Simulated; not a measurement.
# Heat capacity, zero-point energy and entropy of hcp magnesium from moments of its phonon spectrum

A thermodynamic model of magnesium or its alloys is easier to handle if one characteristic temperature can replace the whole phonon spectrum. How much is lost depends on the property, because each property weights the frequencies differently. We test this on the hexagonal close-packed metal with the heat capacity at 100 K, the zero-point energy, and the entropy at 350 K.

## From the spectrum to its moments

In the harmonic approximation, a mode of frequency $\omega$ contributes

$$C=k_B\frac{x^2e^x}{(e^x-1)^2}=k_B\left(1-\frac{x^2}{12}+\frac{x^4}{240}-\dots\right),\qquad x=\frac{\hbar\omega}{k_BT}.$$

There are three modes per atom. Averaged over the spectrum, the first quantum correction to the Dulong–Petit value $3R$ therefore depends only on $\langle\omega^2\rangle$.

The Debye approximation replaces the true spectrum by $g(\omega)=3\omega^2/\omega_D^3$ up to a cut-off $\omega_D$. This shape has

$$\langle\omega^2\rangle=\tfrac35\omega_D^2,\qquad \langle\omega\rangle=\tfrac34\omega_D,\qquad \langle\ln\omega\rangle=\ln\omega_D-\tfrac13 .$$

We choose $\Theta_2=\hbar\omega_D/k_B$ so that the true $\langle\omega^2\rangle$ is reproduced. Agreement at high temperature is then built in, and the heat capacity is a real test only well below $\Theta_2$. Integration over the Debye spectrum gives

$$C_D=9R\left(\frac{T}{\Theta_2}\right)^3\int_0^{\Theta_2/T}\frac{t^4e^t}{(e^t-1)^2}\,dt .$$

The Einstein approximation puts all modes at one frequency. With the same second moment, $\Theta_E=\sqrt{3/5}\,\Theta_2$.

The sign of the Einstein error can be found in advance. The mode heat capacity can be written

$$\frac{C}{k_B}=\left[\frac{x/2}{\sinh(x/2)}\right]^2=\prod_{n=1}^{\infty}\left(1+\frac{x^2}{4\pi^2n^2}\right)^{-2}.$$

The logarithm of every factor is convex in $x^2$, and so the product is convex too. At fixed $\langle\omega^2\rangle$, any spread of frequencies raises the heat capacity, and the Einstein value is a lower bound.

For the zero-point energy, three modes per atom with $\hbar\omega/2$ each give $\tfrac32\hbar\langle\omega\rangle$, which for the Debye shape is

$$Z=\tfrac98k_B\Theta_2 .$$

The entropy of a mode is $k_B[x/(e^x-1)-\ln(1-e^{-x})]$. Expanding it and averaging gives

$$S=3R\left[1+\ln\frac{k_BT}{\hbar\omega_{\log}}+\frac{\langle x^2\rangle}{24}-\frac{\langle x^4\rangle}{960}+\dots\right],$$

where $\omega_{\log}$ is the geometric mean frequency. We stop after $\langle x^2\rangle$. This series assumes no spectral shape, but it needs two moments. A Debye spectrum has the same leading entropy if its temperature is $\Theta_0=e^{1/3}\hbar\omega_{\log}/k_B$.

## Magnesium in numbers

The moments come from a computed phonon spectrum at the static volume.

| quantity | symbol | value | unit | origin |
| --- | --- | --- | --- | --- |
| Debye temperature that reproduces the mean square frequency of the computed spectrum | $\Theta_2$ | 332.0 | K | computed [1] |
| geometric mean frequency of the spectrum | $\tilde\nu_{\log}$ | 165.0 | cm⁻¹ | computed [1] |
| temperature for the heat capacity | $T$ | 100 | K | chosen condition |
| temperature for the entropy | $T'$ | 350 | K | chosen condition |
| arithmetic mean frequency of the spectrum | $\langle\tilde\nu\rangle$ | 172.4 | cm⁻¹ | computed [1] |
| highest frequency of the spectrum | $\tilde\nu_{\max}$ | 254.7 | cm⁻¹ | computed [1] |

[1] Computed: unnamed code, DFT PBEsol, scalar-relativistic, plane waves, PAW; PAW set soft_1.

Constants: $R$ = 8.3145 J/(mol K); $k_B$ = 8.6173×10⁻⁵ eV/K; $hc/k_B$ = 1.4388 K per cm⁻¹.

The runs behind the computed values (settings):

| task | program | k mesh | q mesh or supercell | cutoff | occupations | volume an atom (Å³) | gap on the mesh (eV) |
| --- | --- | --- | --- | --- | --- | --- | --- |
| phonons by linear response | unnamed code | 18×18×10 | 3×3×2 | 420 eV | methfessel-paxton 0.2 eV | 22.495 | none |

**Heat capacity at 100 K.** The upper limit of the Debye integral is

$$x_D=\frac{\Theta_2}{T}=\frac{332.0\ \text{K}}{100\ \text{K}}=3.320 .$$

We evaluate the integrand at nine evenly spaced points.

Integrand t⁴eᵗ/(eᵗ − 1)² at 9 even points from 0 to the upper limit (arithmetic):

| t | integrand | Simpson weight |
| --- | --- | --- |
| 0 | 0 | 1 |
| 0.4150 | 0.1698 | 4 |
| 0.8300 | 0.6507 | 2 |
| 1.245 | 1.364 | 4 |
| 1.660 | 2.201 | 2 |
| 2.075 | 3.044 | 4 |
| 2.490 | 3.789 | 2 |
| 2.905 | 4.364 | 4 |
| 3.320 | 4.728 | 1 |

Simpson's rule multiplies each integrand by its weight, adds the products, and multiplies the sum by a third of the step, $0.4150/3$. The result is $I=7.439$, and

$$C_D=\frac{9RI}{x_D^3}=\frac{9\times8.3145\times7.439}{3.320^3}=15.21\ \text{J/(mol K)} .$$

For the Einstein model, $x_E=\sqrt{0.6}\times3.320=2.572$ and $e^{x_E}=13.09$, so that

$$C_E=3R\frac{x_E^2e^{x_E}}{(e^{x_E}-1)^2}=\frac{3\times8.3145\times2.572^2\times13.09}{146.2}=14.77\ \text{J/(mol K)} .$$

**Zero-point energy.** With $10^3$ meV per eV,

$$Z=\tfrac98\times(8.6173\times10^{-5}\ \text{eV/K})\times332.0\ \text{K}\times10^3=32.19\ \text{meV per atom} .$$

**Entropy at 350 K.** The second moment enters through $\langle x^2\rangle=\tfrac35(\Theta_2/T')^2$:

$$\frac{\langle x^2\rangle}{24}=\frac{0.6\times(332.0/350)^2}{24}=0.02249 .$$

The factor $hc/k_B$ turns the geometric mean wavenumber into a temperature:

$$S=3\times8.3145\left[1+\ln\frac{350}{1.4388\times165.0}+0.02249\right]=35.19\ \text{J/(mol K)} .$$

**Two checks of the shape.** The Debye temperature that matches the leading entropy is

$$\Theta_0=e^{1/3}\times1.4388\times165.0=331.3\ \text{K},$$

only 0.7 K below $\Theta_2$. For a single-frequency spectrum, $\Theta_0$ would lie about 8 % above $\Theta_2$, since $e^{1/3}\sqrt{3/5}\approx1.08$. The near equality thus indicates a breadth like that of a Debye spectrum.

The cut-off belonging to $\Theta_2$ is

$$\tilde\nu_D=\frac{332.0}{1.4388}=230.7\ \text{cm}^{-1}.$$

The computed spectrum reaches 254.7 cm⁻¹, about a tenth higher. Its mean frequency gives $\langle\tilde\nu\rangle/\tilde\nu_D=172.4/230.7=0.747$, slightly below the Debye value of $3/4$.

## Against the full spectrum

The reference is the harmonic sum over the same computed spectrum from which the moments were taken. The comparison therefore tests the simplified shapes and the truncated series, not the functional.

| quantity | by hand | reference | unit | hand value less reference |
| --- | --- | --- | --- | --- |
| Debye heat capacity at 100 K, against the sum over the full harmonic spectrum | 15.21 | 15.31 (a) | J/(mol K) | −0.10 (−0.7 %) |
| Einstein heat capacity at 100 K, against the sum over the full harmonic spectrum | 14.77 | 15.31 (a) | J/(mol K) | −0.54 (−3.5 %) |
| zero-point energy an atom, against the sum over the full harmonic spectrum | 32.19 | 32.06 (a) | meV | +0.13 (+0.4 %) |
| entropy at 350 K, against the sum over the full harmonic spectrum | 35.19 | 35.17 (a) | J/(mol K) | +0.020 (+0.1 %) |

(a) Full calculation, as in [1].

One Debye temperature gives the heat capacity and the zero-point energy to better than 1 %, and the two-moment series gives the entropy to about 0.1 %. The Einstein model is clearly poorer for the heat capacity, and it errs low, as the convexity argument requires.

The Debye heat capacity is also low, by 0.10 J/(mol K). With the second moment matched, this difference comes from the shape of the spectrum. The mean frequency shows that the true spectrum is a little broader than the Debye one. In the Debye shape $\langle\omega\rangle^2$ is fifteen times the variance, so a mean lower by 0.4 % at fixed $\langle\omega^2\rangle$ makes the variance about a tenth larger. Going from no width to the Debye width raised the heat capacity by 0.44 J/(mol K), and a further tenth of that is about 0.04 J/(mol K). This argument gives the right sign and somewhat under half the miss; the rest lies in finer features of the spectrum.

The zero-point miss is fully explained. The exact harmonic value is proportional to $\langle\omega\rangle$, and the Debye shape puts this mean 0.4 % too high.

The entropies agree within the rounding of the numbers and the size of the dropped fourth-order term. Using $\Theta_2$ alone, in place of $\omega_{\log}$, would lower the entropy by about $3R\times0.002$, or 0.05 J/(mol K), which is still a small error.

That the Debye shape works so well can be argued from the structure. Magnesium has two equal atoms in its cell, and along the hexagonal axis the optical branches continue the acoustic ones at the zone boundary. No wide gap separates the two groups.

For predictions about the real metal, errors in the frequencies themselves can matter more than the Debye shape. An error of 3 % in all of them, for example, would change the zero-point energy by 3 %, the heat capacity at 100 K by nearly as much, and the entropy by about 0.7 J/(mol K).

## Range of use

The Debye formula with $\Theta_2$ is suited to magnesium from about 100 K upward, and its shape error shrinks as the temperature rises. Far below 100 K, only long sound waves remain excited. The lattice heat capacity then follows a $T^3$ law whose Debye temperature comes from the elastic constants, and at a few kelvin the linear electronic term becomes important. The Einstein model fails there altogether, because its heat capacity vanishes exponentially.

The entropy series converges only while $\hbar\omega_{\max}/k_BT<2\pi$, here above about 60 K. Its first dropped term is about 0.01 J/(mol K) at 350 K but grows as $T^{-4}$, to somewhat more than 1 J/(mol K) at 100 K, where the full mode sum should be used instead.

Toward high temperature, thermal expansion and anharmonicity take over as the main corrections. A measured $C_P$ contains both, together with the electronic part, whereas all values here are vibrational and at fixed volume. In crystals whose light and heavy atoms split the spectrum into separate groups, one Debye temperature no longer suffices, and the zero-point energy should be taken directly from $\langle\omega\rangle$.

Wall times in the study that this comes from, which may hold more runs than are used here (PBEsol, Mg, 2 atoms, k-mesh 18×18×10, cutoff 420 eV), all on 8 threads of Arm Neoverse V1, shared host:

| run | q-mesh | runs | wall time |
| --- | --- | --- | --- |
| cell relaxation | – | 2 | 3.6 s each |
| DFPT phonons | 3×3×2 | 1 | 64 s |

[Starting structures of one or more of these runs were taken from the Crystallography Open Database.]
